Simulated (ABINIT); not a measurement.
## Beyond one shot: GeS (Pnma)

How far does self-consistency move the gap of GeS (Pnma)?

Main program and level: ABINIT 10.8.3; PBE and many-body steps on it, plane waves.

**Experimental background.**

- Gap 1.78 eV: optical gap: neutral exciton X, direct transition at Gamma, polarized along armchair; exciton binding not added; photoluminescence and reflectance contrast; 5 K; bulk crystal (“Anisotropic Optical and Vibrational Properties of GeS”, 2021, pmc:8624986).

- Gap 1.778 eV: optical gap: free neutral exciton (X) energy extrapolated to 0 K, armchair polarized, from PL; temperature-dependent photoluminescence, O'Donnell fit; 0 K; bulk crystal (about 50 nm thick flake encapsulated in h-BN) (“Optical properties of orthorhombic germanium sulfide: Unveiling the Anisotropic Nature of Wannier Exciton”, 2023, arxiv:2305.00174).

### 1. The starting structure

The structure is orthorhombic, space group Pnma (No. 62). Conventional cell: a = 10.481 Å, b = 3.646 Å, c = 4.299 Å, α = 90.00°, β = 90.00°, γ = 90.00°. Nearest to Ge lie 3 S at 2.44 to 2.45 Å. S has 3 Ge at 2.44 to 2.45 Å nearest. Farther neighbours and most contacts between anions are not listed.

The cell and positions come from the Crystallography Open Database and are kept as given unless a step says otherwise.

### 2. Empty states on the mesh, 1×4×4 mesh, 189 bands

This step: ABINIT 10.8.3; DFT, PBE, plane waves, norm-conserving pseudopotentials.

The sums over transitions need many empty states on a uniform mesh; this step solves for them.

run.abi

```
acell 3*1.0 Angstrom
rprim 
  10.481000000000 0.000000000000 0.000000000000
  0.000000000000 3.646000000000 0.000000000000
  0.000000000000 0.000000000000 4.299000000000
ntypat 2
znucl 32 16
natom 8
typat 1 1 1 1 2 2 2 2
xred 
  0.122100000000 0.250000000000 0.127700000000
  0.377900000000 0.750000000000 0.627700000000
  0.622100000000 0.250000000000 0.372300000000
  0.877900000000 0.750000000000 0.872300000000
  0.849500000000 0.250000000000 0.502300000000
  0.650500000000 0.750000000000 0.002300000000
  0.349500000000 0.250000000000 0.997700000000
  0.150500000000 0.750000000000 0.497700000000
pp_dirpath "pseudos"
pseudos "Ge.upf, S.upf"
ecut 56
ngkpt 1 4 4
nshiftk 1
shiftk 0 0 0
kptopt 1
chksymbreak 0
iscf -2
irdden 1
istwfk *1
nband 189
nbdbuf 16
tolwfr 1e-09
nstep 60
prtvol 0
indata_prefix "in"
outdata_prefix "out"
tmpdata_prefix "tmp"
```

Run with:

```console
OMP_NUM_THREADS=1 mpirun -n 8 abinit run.abi > log
```

Numbers of over 12 decimals in the logs are rounded to 6 here.

What it wrote:

```text
.Version 10.8.3 of ABINIT. v10.8.2 released Aug 2026.

 Symmetries : space group Pn m a (# 62); Bravais oP (primitive ortho.)
[... echo of the input left out ...]
== DATASET  1 ==================================================================
-   mpi_nproc: 8, omp_nthreads: 1 (-1 if OMP is not activated)
-    --> not optimal distribution: autoparal keyword recommended in input file <--

--- !DatasetInfo
iteration_state: {dtset: 1, }
dimensions: {natom: 8, nkpt: 9, mband: 189, nsppol: 1, nspinor: 1, nspden: 1, mpw: 22228, }
cutoff_energies: {ecut:  56.0, pawecutdg:  -1.0, }
[...]
1.59734    1.61474    1.61637    1.63248    1.67452    1.67895    1.67963    1.68157
   1.68345    1.68836    1.69546    1.69966    1.70747    1.72459    1.72581    1.73015
   1.74233    1.74291    1.74380    1.76178    1.78171
 prteigrs : prtvol=0 or 1, do not print more k-points.

== END DATASET(S) ==============================================================
================================================================================

 -outvars: echo values of variables after computation  --------
            nband         189
             nkpt           9
          spgroup          62
 [... the other variables as echoed above ...]

 Calculation completed.
```

It took 5.3 min on 8 MPI ranks of Arm Neoverse V2, shared host; peak memory 1.6 GiB; 43 min of CPU time.

This step gave:

| Quantity | Value |
| --- | --- |
| gap | 1.131 eV |
| k of the valence top | 0, 0, 0 |
| k of the conduction bottom | 0, 0, 0 |
| least direct gap | 1.131 eV |
| k points computed | 9 |
| lowest point of the top converged band, above the valence top | 37.97 eV |

On this mesh the gap is 1.131 eV.

The density comes from a self-consistent run that is not shown.

### 3. Screening, 1×4×4 mesh, 173 bands, screening to 103.4 eV

The RPA dielectric matrix is built and inverted for each q.

This step: RPA screening on PBE, plane waves, norm-conserving pseudopotentials.

run.abi: that of step 2 with these lines changed.

```diff
@@ -26,10 +26,11 @@
 chksymbreak 0
-iscf -2
-irdden 1
 istwfk *1
-nband 189
-nbdbuf 16
-tolwfr 1e-09
-nstep 60
-prtvol 0
+occopt 1
+irdwfk 1
+optdriver 3
+nband 173
+ecuteps 3.8
+inclvkb 2
+awtr 1
+symchi 1
 indata_prefix "in"
@@ -37 +38,2 @@
 tmpdata_prefix "tmp"
+gwmem 10
```

What it wrote:

```text
.Version 10.8.3 of ABINIT. v10.8.2 released Aug 2026.

 Symmetries : space group Pn m a (# 62); Bravais oP (primitive ortho.)
[... echo of the input left out ...]
== DATASET  1 ==================================================================
-   mpi_nproc: 8, omp_nthreads: 1 (-1 if OMP is not activated)

--- !DatasetInfo
iteration_state: {dtset: 1, }
dimensions: {natom: 8, nkpt: 9, mband: 173, nsppol: 1, nspinor: 1, nspden: 1, mpw: 22228, }
cutoff_energies: {ecut:  56.0, pawecutdg:  -1.0, }
electrons: {nelect:   1.12000000E+02, charge:   0.00000000E+00, occopt:   1.00000000E+00, tsmear:   1.00000000E-02, }

 SCREENING: Calculation of the susceptibility and dielectric matrices

 Based on a program developped by R.W. Godby, V. Olevano, G. Onida, and L. Reining.
 Incorporated in ABINIT by V. Olevano, G.-M. Rignanese, and M. Torrent.
.Using double precision arithmetic ; gwpc =  8

[... cell and pseudopotentials left out ...]
--------------------------------------------------------------------------------

 ==== K-mesh for the wavefunctions ====
 Number of points in the irreducible wedge :     9
[... list of points left out ...]
 Together with  8 symmetry operations and time-reversal symmetry
 yields    16 points in the full Brillouin Zone.

 ==== Q-mesh for the screening function ====
 Number of points in the irreducible wedge :     9
[... list of points left out ...]
 Together with  8 symmetry operations and time-reversal symmetry
 yields    16 points in the full Brillouin Zone.

 setmesh: FFT mesh size selected  =    90x   30x   36
          total number of points  =        97200

 vcoul_init : cutoff-mode = AUXILIARY_FUNCTION
 q-points for optical limit:   1
     1)      0.000010    0.000020    0.000030

- screening: taking advantage of time-reversal symmetry
- Maximum band index for partially occupied states nbvw = 56
- Remaining bands to be divided among processors   nbcw = 117
- Number of bands treated by each node ~14

 Number of electrons calculated from density =  112.0000; Expected =  112.0000
 average of density, n =  0.101026
 r_s =    1.3320
 omega_plasma =   30.6601 [eV]

 calculating chi0 at frequencies [eV] :
  1    0.000000E+00    0.000000E+00
  2    0.000000E+00    3.066005E+01

--------------------------------------------------------------------------------
  q-point number  1        q = ( 0.000000, 0.000000, 0.000000) [r.l.u.]
--------------------------------------------------------------------------------
[... chi0 elements left out ...]
 For q-point:  0.000010 0.000020 0.000030
  dielectric constant =  11.8303
  dielectric constant without local fields =  13.6712

  Average fulfillment of the sum rule on Im[epsilon] for q-point    1 :     32.27  [%]
[... wings left out ...]
  q-point number  2        q = ( 0.000000, 0.250000, 0.000000) [r.l.u.]
--------------------------------------------------------------------------------
[... chi0 elements left out ...]
  Average fulfillment of the sum rule on Im[epsilon] for q-point    2 :     33.61  [%]

 [... 7 further q-points ...]
```

The job ended after 6.5 min (8 MPI ranks; peak memory 4.1 GiB; 52 min of CPU time).

Numbers from this step:

* ε∞ with local fields, on this mesh, along the program's q direction: 11.83
* the same without local fields: 13.67
* plasma frequency: 30.66 eV
* plane waves in the screening matrix: 393

Local fields lower ε∞ by 13 %. On a Γ-centred mesh this coarse the value itself is usually too large, while a short band sum pulls it down.

### 4. G0W0

The self-energy is evaluated for the states that the input lists, and the levels follow from it, in one-shot runs by the linearised quasiparticle equation.

This step: G0W0 on PBE, plane waves, norm-conserving pseudopotentials.

run.abi: that of step 3 with these lines changed.

```diff
@@ -29,8 +29,15 @@
 irdwfk 1
-optdriver 3
+optdriver 4
 nband 173
+gwcalctyp 0
+ecutsigx 56
+symsigma 1
+nkptgw 1
+kptgw 
+  0.0000000000 0.0000000000 0.0000000000
+bdgw 
+  55 58
 ecuteps 3.8
-inclvkb 2
-awtr 1
-symchi 1
+irdscr 1
+ppmodel 1
 indata_prefix "in"
```

What it wrote:

```text
.Version 10.8.3 of ABINIT. v10.8.2 released Aug 2026.

 Symmetries : space group Pn m a (# 62); Bravais oP (primitive ortho.)
[... echo of the input left out ...]
== DATASET  1 ==================================================================
-   mpi_nproc: 8, omp_nthreads: 1 (-1 if OMP is not activated)

--- !DatasetInfo
iteration_state: {dtset: 1, }
dimensions: {natom: 8, nkpt: 9, mband: 173, nsppol: 1, nspinor: 1, nspden: 1, mpw: 22228, }
cutoff_energies: {ecut:  56.0, pawecutdg:  -1.0, }
electrons: {nelect:   1.12000000E+02, charge:   0.00000000E+00, occopt:   1.00000000E+00, tsmear:   1.00000000E-02, }

 SIGMA: Calculation of the GW corrections

 Based on a program developped by R.W. Godby, V. Olevano, G. Onida, and L. Reining.
 Incorporated in ABINIT by V. Olevano, G.-M. Rignanese, and M. Torrent.
.Using double precision arithmetic ; gwpc =  8

[... cell and pseudopotentials left out ...]
--------------------------------------------------------------------------------

 ==== K-mesh for the wavefunctions ====
 Number of points in the irreducible wedge :     9
[... list of points left out ...]
 Together with  8 symmetry operations and time-reversal symmetry
 yields    16 points in the full Brillouin Zone.

 ==== Q-mesh for screening function ====
 Number of points in the irreducible wedge :     9
[... list of points left out ...]
 Together with  8 symmetry operations and time-reversal symmetry
 yields    16 points in the full Brillouin Zone.

 vcoul_init : cutoff-mode = AUXILIARY_FUNCTION
 q-points for optical limit:   1
     1)      0.000010    0.000020    0.000030
 setmesh: FFT mesh size selected  =   144x   50x   60
          total number of points  =       432000

 Number of electrons calculated from density =  112.0000; Expected =  112.0000
 average of density, n =  0.101026
 r_s =    1.3320
 omega_plasma =   30.6601 [eV]

 === KS Band Gaps ===
  >>>> For spin  1
   Minimum direct gap =   1.1306 [eV], located at k-point      :   0.0000  0.0000  0.0000
   Fundamental gap    =   1.1306 [eV], Top of valence bands at :   0.0000  0.0000  0.0000
                                       Bottom of conduction at :   0.0000  0.0000  0.0000
 SIGMA fundamental parameters:
 PLASMON POLE MODEL  1
 number of plane-waves for SigmaX                22179
 number of plane-waves for SigmaC and W            393
 number of plane-waves for wavefunctions         22179
 number of bands                                   173
 number of independent spin polarizations            1
 number of spinorial components                      1
 number of k-points in IBZ                           9
 number of q-points in IBZ                           9
 number of symmetry operations                       8
 number of k-points in BZ                           16
 number of q-points in BZ                           16
 number of frequencies for dSigma/dE                 9
 frequency step for dSigma/dE [eV]                0.25
 number of omega for Sigma on real axis              0
 max omega for Sigma on real axis  [eV]           0.00
 zcut for avoiding poles [eV]                     0.10

 EPSILON^-1 parameters (SCR file):
 dimension of the eps^-1 matrix on file            393
 dimension of the eps^-1 matrix used               393
 number of plane-waves for wavefunctions         22179
 number of bands                                   173
 number of q-points in IBZ                           9
 number of frequencies                               2
 number of real frequencies                          1
 number of imag frequencies                          1

 matrix elements of self-energy operator (all in [eV])

 Perturbative Calculation

--- !SelfEnergy_ee
iteration_state: {dtset: 1, }
kpoint     : [   0.000,    0.000,    0.000, ]
spin       : 1
KS_gap     :    1.131
QP_gap     :    1.675
Delta_QP_KS:    0.544
data: !SigmaeeData |
     Band     E0 <VxcDFT>   SigX SigC(E0)      Z dSigC/dE  Sig(E)    E-E0       E
       55   4.583 -12.823 -15.086   2.048   0.775  -0.291 -12.990  -0.166   4.417
       56   5.423 -13.494 -15.302   1.750   0.776  -0.288 -13.540  -0.046   5.377
       57   6.554 -11.378  -7.293  -3.457   0.794  -0.259 -10.879   0.499   7.052
       58   8.008 -11.105  -6.965  -3.552   0.796  -0.257 -10.637   0.468   8.476

== END DATASET(S) ==============================================================
================================================================================

 -outvars: echo values of variables after computation  --------
           etotal      0.0000000000E+00
            nband         173
             nkpt           9
          spgroup          62
 [... the other variables as echoed above ...]

 Calculation completed.
```

Elapsed: 12 s, on 8 MPI ranks; peak memory 2.8 GiB.

This step gave:

| Quantity | Value |
| --- | --- |
| G0W0 gap on the points computed | 1.675 eV |
| starting gap on the mesh | 1.131 eV |
| k of the valence top | 0, 0, 0 |
| k of the conduction bottom | 0, 0, 0 |
| Z at the valence top | 0.776 |
| Z at the conduction bottom | 0.794 |
| least direct G0W0 gap on the computed points | 1.675 eV |

The gap on the mesh goes from 1.13 eV to 1.67 eV, a correction of +0.54 eV.

### 5. evGW0, cycle 1

This step: evGW0 on PBE, plane waves, norm-conserving pseudopotentials.

run.abi: that of step 4 with these lines changed.

```diff
@@ -31,10 +31,26 @@
 nband 173
-gwcalctyp 0
+gwcalctyp 10
 ecutsigx 56
 symsigma 1
-nkptgw 1
+nkptgw 9
 kptgw 
   0.0000000000 0.0000000000 0.0000000000
+  0.0000000000 0.2500000000 0.0000000000
+  0.0000000000 0.5000000000 0.0000000000
+  0.0000000000 0.0000000000 0.2500000000
+  0.0000000000 0.2500000000 0.2500000000
+  0.0000000000 0.5000000000 0.2500000000
+  0.0000000000 0.0000000000 0.5000000000
+  0.0000000000 0.2500000000 0.5000000000
+  0.0000000000 0.5000000000 0.5000000000
 bdgw 
-  55 58
+  41 64
+  41 64
+  41 64
+  41 64
+  41 64
+  41 64
+  41 64
+  41 64
+  41 64
 ecuteps 3.8
```

What it wrote:

```text
.Version 10.8.3 of ABINIT. v10.8.2 released Aug 2026.

 Symmetries : space group Pn m a (# 62); Bravais oP (primitive ortho.)
[... echo of the input left out ...]
== DATASET  1 ==================================================================
-   mpi_nproc: 8, omp_nthreads: 1 (-1 if OMP is not activated)

--- !DatasetInfo
iteration_state: {dtset: 1, }
dimensions: {natom: 8, nkpt: 9, mband: 173, nsppol: 1, nspinor: 1, nspden: 1, mpw: 22228, }
cutoff_energies: {ecut:  56.0, pawecutdg:  -1.0, }
electrons: {nelect:   1.12000000E+02, charge:   0.00000000E+00, occopt:   1.00000000E+00, tsmear:   1.00000000E-02, }

 SIGMA: Calculation of the GW corrections

 Based on a program developped by R.W. Godby, V. Olevano, G. Onida, and L. Reining.
 Incorporated in ABINIT by V. Olevano, G.-M. Rignanese, and M. Torrent.
.Using double precision arithmetic ; gwpc =  8

[... cell and pseudopotentials left out ...]
--------------------------------------------------------------------------------

 ==== K-mesh for the wavefunctions ====
 Number of points in the irreducible wedge :     9
[... list of points left out ...]
 Together with  8 symmetry operations and time-reversal symmetry
 yields    16 points in the full Brillouin Zone.

 ==== Q-mesh for screening function ====
 Number of points in the irreducible wedge :     9
[... list of points left out ...]
 Together with  8 symmetry operations and time-reversal symmetry
 yields    16 points in the full Brillouin Zone.

 vcoul_init : cutoff-mode = AUXILIARY_FUNCTION
 q-points for optical limit:   1
     1)      0.000010    0.000020    0.000030
 setmesh: FFT mesh size selected  =   144x   50x   60
          total number of points  =       432000

 Number of electrons calculated from density =  112.0000; Expected =  112.0000
[...]
spin       : 1
KS_gap     :    2.758
QP_gap     :    3.417
Delta_QP_KS:    0.659
data: !SigmaeeData |
     Band     E_DFT   <VxcDFT>   E(N-1)  <Hhartree>   SigX  SigC[E(N-1)]    Z     dSigC/dE  Sig[E(N)]  DeltaE  E(N)_pert E(N)_diago
[...]
--- !SelfEnergy_ee
iteration_state: {dtset: 1, }
kpoint     : [   0.000,    0.500,    0.500, ]
spin       : 1
KS_gap     :    4.532
QP_gap     :    5.352
Delta_QP_KS:    0.819
data: !SigmaeeData |
     Band     E_DFT   <VxcDFT>   E(N-1)  <Hhartree>   SigX  SigC[E(N-1)]    Z     dSigC/dE  Sig[E(N)]  DeltaE  E(N)_pert E(N)_diago
[...]
63    10.477   -11.562    10.477    22.040    -6.720    -4.130     0.787    -0.270   -11.001     0.561    11.039    11.190
       64    10.477   -11.562    10.477    22.040    -6.720    -4.130     0.787    -0.270   -11.001     0.561    11.039    11.190

 New Fermi energy :        2.305236E-01 Ha ,    6.272866E+00 eV

 === QP Band Gaps ===
  >>>> For spin  1
   Minimum direct gap =   1.8172 [eV], located at k-point      :   0.0000  0.0000  0.0000
   Fundamental gap    =   1.8172 [eV], Top of valence bands at :   0.0000  0.0000  0.0000
                                       Bottom of conduction at :   0.0000  0.0000  0.0000

 writing QP data on file : out_QPS

 Convergence of QP corrections
 >>>>> For spin  1 <<<<<
.  kptgw no:  1; Maximum DeltaE = (   0.000   0.000) for band index: 24
.  kptgw no:  2; Maximum DeltaE = (  -0.318  -0.001) for band index: 22
.  kptgw no:  3; Maximum DeltaE = (  -0.286   0.001) for band index: 24
[...]
.  kptgw no:  8; Maximum DeltaE = (  -0.171  -0.000) for band index: 24
.  kptgw no:  9; Maximum DeltaE = (  -0.317   0.001) for band index: 22

== END DATASET(S) ==============================================================
================================================================================

 -outvars: echo values of variables after computation  --------
           etotal      0.0000000000E+00
            nband         173
             nkpt           9
          spgroup          62
 [... the other variables as echoed above ...]

 Calculation completed.
```

Wall time 7.4 min (8 MPI ranks); peak memory 4.6 GiB; 60 min of CPU time.

Numbers from this step:

```
quasiparticle gap on the mesh                         : 1.817 eV
gap of the density functional on the mesh             : 1.131 eV
k of the valence top                                  : 0, 0, 0
k of the conduction bottom                            : 0, 0, 0
Z at the valence top                                  : 0.776
Z at the conduction bottom                            : 0.794
least direct quasiparticle gap on the computed points : 1.817 eV
```

Against G0W0 in ABINIT (1×4×4 mesh, 173 bands, screening to 103.4 eV, Godby-Needs plasmon pole), the gap moves by +0.142 eV. This first cycle still uses the starting levels; it takes the full correction, at all points of the mesh, and its linearised value is 1.675 eV.

### 6. evGW0, cycle 2

The corrected levels of the last cycle go back in.

run.abi: that of step 5 with these lines changed.

```diff
@@ -58,2 +58,3 @@
 ppmodel 1
+irdqps 1
 indata_prefix "in"
```

What it wrote:

```text
.Version 10.8.3 of ABINIT. v10.8.2 released Aug 2026.

 Symmetries : space group Pn m a (# 62); Bravais oP (primitive ortho.)
[... echo of the input left out ...]
== DATASET  1 ==================================================================
-   mpi_nproc: 8, omp_nthreads: 1 (-1 if OMP is not activated)

--- !DatasetInfo
iteration_state: {dtset: 1, }
dimensions: {natom: 8, nkpt: 9, mband: 173, nsppol: 1, nspinor: 1, nspden: 1, mpw: 22228, }
cutoff_energies: {ecut:  56.0, pawecutdg:  -1.0, }
[...]
.  kptgw no:  3; Maximum DeltaE = (   0.038  -0.001) for band index: 23
[...]
.  kptgw no:  8; Maximum DeltaE = (   0.020   0.000) for band index: 24
.  kptgw no:  9; Maximum DeltaE = (   0.052   0.001) for band index: 22

== END DATASET(S) ==============================================================
================================================================================

 -outvars: echo values of variables after computation  --------
           etotal      0.0000000000E+00
            nband         173
             nkpt           9
          spgroup          62
 [... the other variables as echoed above ...]

 Calculation completed.
```

It took 7.4 min on 8 MPI ranks; peak memory 4.6 GiB.

Numbers from this step:

| Quantity | Value |
| --- | --- |
| quasiparticle gap on the mesh | 1.737 eV |
| gap of the density functional on the mesh | 1.131 eV |
| k of the valence top | 0, 0, 0 |
| k of the conduction bottom | 0, 0, 0 |
| least direct quasiparticle gap on the computed points | 1.737 eV |

Against the cycle before, the gap moves by −0.080 eV.

(Continued in part 2 of 2.)

[Paths, hosts, dates, memory and timing lines, banners, echoed tables and standing remarks are left out of the program output.]

[Logs are printed without paths, hosts, clocks, repeated set-up lines and the standing remarks that a program may print on its own settings, such as how far it seeks lower states.]

[Runs of the session that timed out or met a known fault of the program may be left out.]

[Hosts, paths, dates, database ids (printed as entryN), source tags and the programs' standing remarks are cut or masked in the printed files.]

[G0W0 gaps are taken among the corrected bands and points alone; a level outside them can change the order at an edge.]

[Where the unnamed code stands beside ABINIT at settings called matched, ABINIT's density can come from a denser mesh and the files from another edition; pairs whose starting gaps differed by over 0.03 eV were left out, so agreement reads better than it is.]
